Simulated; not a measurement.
# Quasiparticle gap of CuCl (Nantokite), part 2 of 2

Wanted: the gap of CuCl (Nantokite) with a many-body correction, and the time that it takes.

PBE, then G0W0 on it, plane waves, PAW. Known limits of the many-body steps: finite bands, screening cutoff and k mesh; no spin-orbit coupling in G0W0; d shells not analysed.

So far. Step 2 (Bands along the symmetry lines): Over mesh and path the gap is 0.542 eV, direct, at k = Γ.

The database entry behind the starting cell differs from later determinations by our own check (0.1 to 0.3 % short, probably kX units), so it need not match the best structure at ambient conditions.

In doubt: one-shot GW on d or f shells is unsure (step 3), so the values of those runs are not to be relied on; masses and optical values from hybrid runs of this build are listed as unsure (in some of the runs), which bears on the screening that GW takes from such a start.

## Step 3: The quasiparticle correction

G0W0 replaces the xc potential by a self-energy built once from the orbitals of the start. Levels are corrected in the window of bands that the input names, at points of the mesh.

This step: G0W0 on PBE, plane waves, PAW; PAW set soft_1.

input.yaml

```yaml
crystal:
  lattice:
    - [0.0, 2.70285, 2.70285]
    - [2.70285, 0.0, 2.70285]
    - [2.70285, 2.70285, 0.0]
  atoms:
    - { symbol: Cu, position: [0.0, 0.0, 0.0] }
    - { symbol: Cl, position: [0.25, 0.25, 0.25] }
kpoints:
  mp_grid: { grid: [6, 6, 6] }
hamiltonian:
  xc: pbe
  pseudopotentials: { kind: paw, paw: { folder: soft_1 } }
scf:
  occupations: { method: fixed }
gw:
  n_empty_bands: 253
  ecut_chi: 200.0
  qp_bands: [v2, c2]
  qp_kpoints: band_edges
  screening: { model: contour_deformation }
```

Started as:

```bash
dft run input.yaml --threads 3 --pin off --max-ram 92160MiB --backend cuda --events-out ev --progress --plain --runs-dir out --devices 1 --max-vram 13GiB
```

Numbers of over 12 decimals in the logs are rounded to 6 here.

The program printed:

```text
GPUs: using 1 of 1 available (devices: 1).
[...]
GPU FFT provider: cuFFT
GPU libraries: cuBLAS 13.8.2, cuFFT 12.4.0, cuSOLVER 12.3.4
Crystal: 2 atoms, lattice volume = 39.491 Å³
Basis set: ecut = 420 eV, 749 PW (Γ)
Bands: 17, of which v1, the nominal top of the filled ones, is band 13 counted from 1 (12 counted from 0)
Symmetry: 24 space group operations
[...]
k-points: 16 of 216 (time reversal used)
[...]
GPU buffer pool allocated for 19683 grid points (all kernels)
[...]
SCF iter   1: F=—  HF=-7706.286387 eV  |F-HF|=—  |Δ(HF+E_count)|=         —  Δρ=1.01e-1  dr2=3.36e0  ethr=3.10e-3  ⟨swp⟩=4.9  Hψ=1210  notcnv=0  defer=28
[...]
SCF iter   9: F=-7705.437389 eV  HF=-7705.437389 eV  |F-HF|=1.09e-8  |Δ(HF+E_count)|=   1.71e-8  Δρ=4.96e-6  dr2=7.57e-9  ethr=3.85e-10  ⟨swp⟩=4.9  Hψ=1091  notcnv=0
SCF 1 converged in 9 iterations: F = -7705.437389 eV  dr2 = 7.57e-9
[...]
NSCF: frozen V_eff on 16 k-points, pencils in batches of 32, up to order 68
the band table was solved once the SCF had ended and its energy, with any forces and stress, was formed, with the checks that follow a solve (1512 applications of the Hamiltonian). They found nothing against the state; the energy, forces and stress were not computed again (output.eigenvalues in the input reference)
[...]
NSCF: frozen V_eff on 16 k-points
G₀W₀ screening: q 1/16
[... further progress lines ...]
[...]
SCF converged after 9 iterations
Free energy (F): -7705.437389 eV
[...]
Internal energy: -7705.437389 eV  (E = F + TS)
E sigma→0 (E₀):  -7705.437389 eV
Fermi energy:    7.295046 eV
[...]
--- Band table (eV; the first three rows and the last of 16) ---
  k-point 0: bands = [... 9 lower, 5.7986, 7.2950, 7.2950, 7.2950, 7.8358, 13.9409, 13.9409, 13.9409]
  k-point 1: bands = [... 9 lower, 5.7864, 6.7648, 7.1694, 7.1694, 8.8397, 13.4527, 14.2585, 14.2585]
  k-point 2: bands = [... 9 lower, 5.8152, 6.1804, 6.8952, 6.8952, 9.9437, 13.5006, 14.4698, 14.4698]
  k-point 15: bands = [... 9 lower, 5.7381, 5.9736, 6.1767, 6.4506, 11.7445, 12.2680, 15.3437, 15.5831]
--- G₀W₀: contour deformation, 8 samples at zero and on the imaginary axis and 3 off it, 216 q-points, 253 empty bands' worth ---
  eigenvalues of the whole cell's RPA ε∞ on this k-mesh (on a slab, of 1 + 4πα/V) = 7.1615, 7.1615, 7.1615; static W/v taken at q = 0 is 0.139635
  bands read: the sum over 266 bands ends inside a degenerate multiplet in 1 slot, whose members it reads at an even weight; the widest, k=0: bands 265 to 267 (counted from 1) at 2/3 each
  gw.qp_kpoints: band_edges: 10 of 16 stored k-points solved, in 1 pass; an edge of the gap read off the rows below is read off those points alone
    valence top: of the k-points left out ik 13 came nearest to being solved in a further pass, in band 13 (counted from 1, as in the quasiparticle table): it holds the edge there only if its correction is more favourable than any solved in that band by at least 0.618 eV; those differ by 0.031 eV
    conduction bottom: of the k-points left out ik 6 came nearest to being solved in a further pass, in band 14 (counted from 1, as in the quasiparticle table): it holds the edge there only if its correction is more favourable than any solved in that band by at least 3.110 eV; those differ by 0.202 eV
  `?` marks the rows in doubt; gw_qp.tsv's column doubts and the gw_qp event give each row's grounds
    ik  band        ε_KS         Σx   Σc(E_QP)       V_xc       Z   E_QP_lin       E_QP  E_QP is
     0    12      7.2950   -42.0073     6.9100   -34.2140  0.6460     6.5749     6.4117  root ?
     0    13      7.2950   -42.0073     6.9100   -34.2140  0.6460     6.5749     6.4117  root ?
     0    14      7.8358    -7.4534    -4.1225   -11.7596  0.7334     8.0254     8.0195  root
     0    15     13.9409    -6.5065    -4.8841   -11.7900  0.7103    14.3970    14.3403  root ?
     1    12      7.1694   -42.1943     7.0634   -34.2404  0.6432     6.4400     6.2789  root ?
     1    13      7.1694   -42.1943     7.0634   -34.2404  0.6432     6.4400     6.2789  root ?
     1    14      8.8397    -8.8275    -4.0263   -13.0551  0.7238     9.0483     9.0410  root
     1    15     13.4527    -6.7728    -4.7739   -11.9120  0.7102    13.8573    13.8179  root ?
     2    12      6.8952   -42.2440     7.3128   -34.0259  0.6375     6.1473     5.9899  root ?
     2    13      6.8952   -42.2440     7.3128   -34.0259  0.6375     6.1473     5.9899  root ?
     2    14      9.9437    -7.7882    -4.5292   -12.6399  0.7220    10.2924    10.2662  root
     2    15     13.5006    -7.6557    -4.7770   -12.7068  0.6988    13.7911    13.7747  root
     3    12      6.7291   -41.9343     7.3870   -33.6326  0.6348     5.9692     5.8143  root ?
     3    13      6.7291   -41.9343     7.3870   -33.6326  0.6348     5.9692     5.8143  root ?
     3    14     10.1785    -7.8867    -4.4918   -12.7331  0.7243    10.5696    10.5331  root
     3    15     14.1030    -8.1202    -4.9117   -13.2279  0.6845    14.3045    14.2990  root
     4    12      6.9769   -42.3342     7.2608   -34.1829  0.6384     6.2438     6.0864  root ?
     4    13      6.9769   -42.3342     7.2608   -34.1829  0.6384     6.2438     6.0864  root ?
     4    14      9.1903    -9.3505    -3.9738   -13.5203  0.7218     9.3931     9.3863  root
     4    15     12.9198    -6.5882    -4.7304   -11.7068  0.7173    13.3586    13.3080  root ?
     5    12      6.7033   -42.6721     7.5767   -34.1973  0.6314     5.9583     5.8053  root ?
     5    13      6.8176   -42.9292     7.5049   -34.5381  0.6339     6.0858     5.9316  root ?
     5    14     10.3479    -8.6528    -4.4573   -13.4035  0.7148    10.6610    10.6413  root
     5    15     12.6419    -7.8244    -4.5827   -12.7824  0.7126    13.0603    13.0172  root ?
     7    12      6.4589   -43.5039     7.9659   -34.6491  0.6232     5.7173     5.5700  root ?
     7    13      6.8125   -42.8036     7.5124   -34.3836  0.6349     6.0606     5.9048  root ?
     7    14     10.9167    -8.3703    -4.7714   -13.5274  0.7101    11.3486    11.3024  root ?
     7    15     13.3127    -8.5329    -4.2896   -13.0704  0.7050    13.5724    13.5606  root
     8    12      6.6644   -42.5498     7.5647   -34.1020  0.6301     5.9324     5.7813  root ?
     8    13      7.0946   -42.5349     7.2075   -34.4288  0.6414     6.3565     6.1960  root ?
     8    14      9.9397    -8.5609    -4.4624   -13.3094  0.7161    10.2431    10.2258  root
     8    15     13.1876    -7.7163    -4.6226   -12.6960  0.7109    13.5821    13.5447  root
     9    12      6.4298   -43.5054     8.0094   -34.6055  0.6222     5.6863     5.5393  root ?
     9    13      6.4298   -43.5054     8.0094   -34.6055  0.6222     5.6863     5.5393  root ?
     9    14     10.6775    -8.8692    -3.9438   -13.0213  0.7189    10.8940    10.8859  root
     9    15     11.8519    -9.3425    -4.5642   -14.3501  0.7117    12.3813    12.2953  root ?
    12    12      6.1874   -44.2505     8.4008   -34.9663  0.6138     5.4447     5.3040  root ?
    12    13      6.1874   -44.2505     8.4008   -34.9663  0.6138     5.4447     5.3040  root ?
    12    14     10.7171   -10.8876    -3.1862   -14.2602  0.7225    10.9096    10.9035  root
    12    15     11.7349   -10.9217    -4.3772   -15.7500  0.7083    12.2806    12.1861  root ?
```

Wall time 24 s (1 × NVIDIA H100 80GB HBM3 (shared by 6 runs) with 3 threads of AMD EPYC 7R13 (Zen 3), shared host); peak memory 1.3 GiB; 32 s of CPU time.

Numbers from this step:

- bands summed: 266
- RPA ε∞ on this mesh (eigenvalues): 7.162, 7.162, 7.162
- plane waves in the screening matrix: 259
- q-points in the mesh: 216
- G0W0 gap over the corrected points: 1.608 eV
- k of the valence top: 0, 0, 0
- k of the conduction bottom: 0, 0, 0
- starting gap on the mesh: 0.5408 eV
- Z at the valence top: 0.6460
- Z at the conduction bottom: 0.7334
- least direct G0W0 gap over the corrected points: 1.608 eV

Over 10 of 16 irreducible mesh points the G0W0 gap is 1.608 eV, direct, at k = Γ. The PBE gap of this run on the mesh is 0.541 eV. The two states that bound the G0W0 gap lie that far apart at the start, so the correction of the gap is 1.608 − 0.541 = +1.067 eV. The start of this run differs from the step before in mesh (8×8×8 and 6×6×6). The program's warnings for this run: metallic iterate. The program marks 27 of the 40 corrected levels as in doubt (energies apart, Σc rises), among them the valence top.

Labels follow the order of the start: v1 is the top filled band, c1 the lowest empty one; levels that stay degenerate share a row, the window can cut a multiplet, doubted levels are not marked in this list, bands outside the window were not corrected, and the list may be a part of the corrected levels. Levels before and after the correction, in eV, zero at the valence-band top of each column:

```
           conduction bottom  valence top
Kohn-Sham               0.54         0.00
     G0W0               1.61         0.00
```

```
             level  occupation  energy (eV)
Kohn-Sham  Γ v2-v1           2        0.000
Kohn-Sham     Γ c1           0        0.541
Kohn-Sham     Γ c2           0        6.646
     G0W0  Γ v2-v1           2        0.000
     G0W0     Γ c1           0        1.608
     G0W0     Γ c2           0        7.929
```

The parts of the quasiparticle energy for the two states that bound the G0W0 gap, in eV on the run's own scale (QP = start + Σx + Σc − Vxc, with Σc at the quasiparticle energy):

```
             edge  k  band  start       Σx      Σc      Vxc      Z     QP
      valence top  Γ    12  7.295  −42.007   6.910  −34.214  0.646  6.412
conduction bottom  Γ    14  7.836   −7.453  −4.122  −11.760  0.733  8.020
```

## Step 4: The runs together

Each gap is the least one over the points named; times are wall times on shared hosts, not benchmarks. A G0W0 time includes the run's own self-consistent start. Rows marked * are further runs, not shown as steps, whose inputs differ from the G0W0 step on the same start in the columns given; solver thresholds can differ too. Rows marked ? have an edge level that the program doubts.

```
     level   mesh       files, cutoff    bands summed, screening                            points  gap (eV)  valence top  conduction bottom  least direct gap (eV)   time
       PBE  8×8×8  soft_1 PAW, 420 eV                          -                     mesh and path     0.542            Γ                  Γ                  0.542  6.5 s
G0W0@PBE*?  6×6×6  soft_1 PAW, 420 eV                  54, 60 eV  10 of 16 irreducible mesh points     2.021            Γ                  Γ                  2.021   10 s
G0W0@PBE*?  6×6×6  soft_1 PAW, 420 eV                130, 120 eV  10 of 16 irreducible mesh points     1.657            Γ                  Γ                  1.657   20 s
 G0W0@PBE?  6×6×6  soft_1 PAW, 420 eV                266, 200 eV  10 of 16 irreducible mesh points     1.608            Γ                  Γ                  1.608   24 s
G0W0@PBE*?  4×4×4  soft_1 PAW, 420 eV                130, 120 eV    7 of 8 irreducible mesh points     1.216            Γ                  Γ                  1.216   16 s
 G0W0@PBE*  6×6×6  soft_1 PAW, 420 eV  130, 120 eV, plasmon pole  10 of 16 irreducible mesh points     1.520            Γ                  Γ                  1.520   22 s
```

## Step 5: Summary of results

```json
{
  "PBE gap over mesh and path": "0.542 eV, direct, at k = Γ",
  "G0W0@PBE gap over 10 of 16 irreducible mesh points": "1.608 eV, direct, at k = Γ",
  "GW settings": "6×6×6 mesh, 253 empty bands, screening to 200 eV, PAW set soft_1 files",
  "known limits": "finite bands, screening cutoff and k mesh; no spin-orbit coupling in G0W0; d shells not analysed"
}
```

In words: Over 10 of 16 irreducible mesh points the G0W0 gap is 1.608 eV, direct, at k = Γ. The PBE gap of this run on the mesh is 0.541 eV. The two states that bound the G0W0 gap lie that far apart at the start, so the correction of the gap is 1.608 − 0.541 = +1.067 eV. The valence state moves by 6.412 − 7.295 = −0.883 eV and the conduction state by 8.020 − 7.836 = +0.184 eV, on the run's own scale; how far single levels stand from their limit in bands is not shown. Both edges that PBE shows over mesh and path lie at k points where levels were corrected. Levels at other points were not corrected, so a lower G0W0 gap elsewhere in the zone is not ruled out. From 54 bands and 60 eV to 266 bands and 200 eV the gap moves by 1.608 − 2.021 = −0.413 eV (rung by rung 2.021, 1.657, 1.608 eV); bands and screening cutoff rise together, so their parts are not told apart. An edge row is in doubt in the runs with 54, 130 and 266 bands, so no limit is drawn and it is not known. With the 4×4×4 mesh in place of the 6×6×6 mesh and all else as in the G0W0@PBE row with 130 bands, the gap differs by 1.216 − 1.657 = −0.441 eV, and that of the start by 0.536 − 0.541 = −0.005 eV. The program doubts an edge level of G0W0@PBE with 130 bands (4×4×4, soft_1 PAW). The program doubts an edge level of G0W0@PBE with 130 bands (6×6×6, soft_1 PAW). With the plasmon pole model in place of the contour deformation model and all else as in the G0W0@PBE row with 130 bands, the gap differs by 1.520 − 1.657 = −0.137 eV. The program doubts an edge level of G0W0@PBE with 130 bands (6×6×6, soft_1 PAW). G0W0 on other starts in this series, not shown as steps and not all at these settings: 2.504 eV on HSE06 (6×6×6, soft_1 PAW, 130 bands, 120 eV) and 2.786 eV on PBE0 (6×6×6, soft_1 PAW, 130 bands, 120 eV). For the G0W0 step: the program's warnings for this run: metallic iterate. The program marks 27 of the 40 corrected levels as in doubt (energies apart, Σc rises), among them the valence top. For the further run with 54 bands on the 6×6×6 mesh, the program warns: metallic iterate. For the further run with 130 bands on the 6×6×6 mesh, the program warns: metallic iterate. The G0W0 runs are scalar-relativistic. One-shot GW is known to converge slowly in bands for compounds with shallow d shells. The cell holds Cu; the filling of the d shell and its place against the gap were not analysed here. G0W0@PBE runs of this series with other atomic data on the same mesh, not shown as steps, give 1.677 eV (hard PAW, 700 eV, 130 bands, screening to 120 eV; the table's row with the same empty bands and screening cutoff has 1.657 eV); where bands and cutoffs differ too, the part of the files is not isolated. The program doubts an edge level of G0W0@PBE with 130 bands (6×6×6, hard PAW).

[Paths, hosts, dates, memory and timing lines, banners, echoed tables and standing remarks are left out of the program output.]

[Logs are printed without paths, hosts, clocks, repeated set-up lines and the standing remarks that a program may print on its own settings, such as how far it seeks lower states.]

[Runs of the session that timed out or met a known fault of the program may be left out.]

[Cells called generated may have been cut or substituted from an entry of the Crystallography Open Database or the Materials Project.]

[Hosts, paths, dates, database ids (printed as entryN), source tags and the programs' standing remarks are cut or masked in the printed files.]

[Where an RPA ε∞ is given, it is that of the G0W0 mesh and is not shown converged in it. Names of k-points follow the symmetry that the program found, which can be lower than the space group named. Band edges on a path are those of the sampled points; other points can move an edge, and change direct to indirect where valleys lie close.]

[Hybrid gaps are those of their k-mesh and are not shown converged in it.]
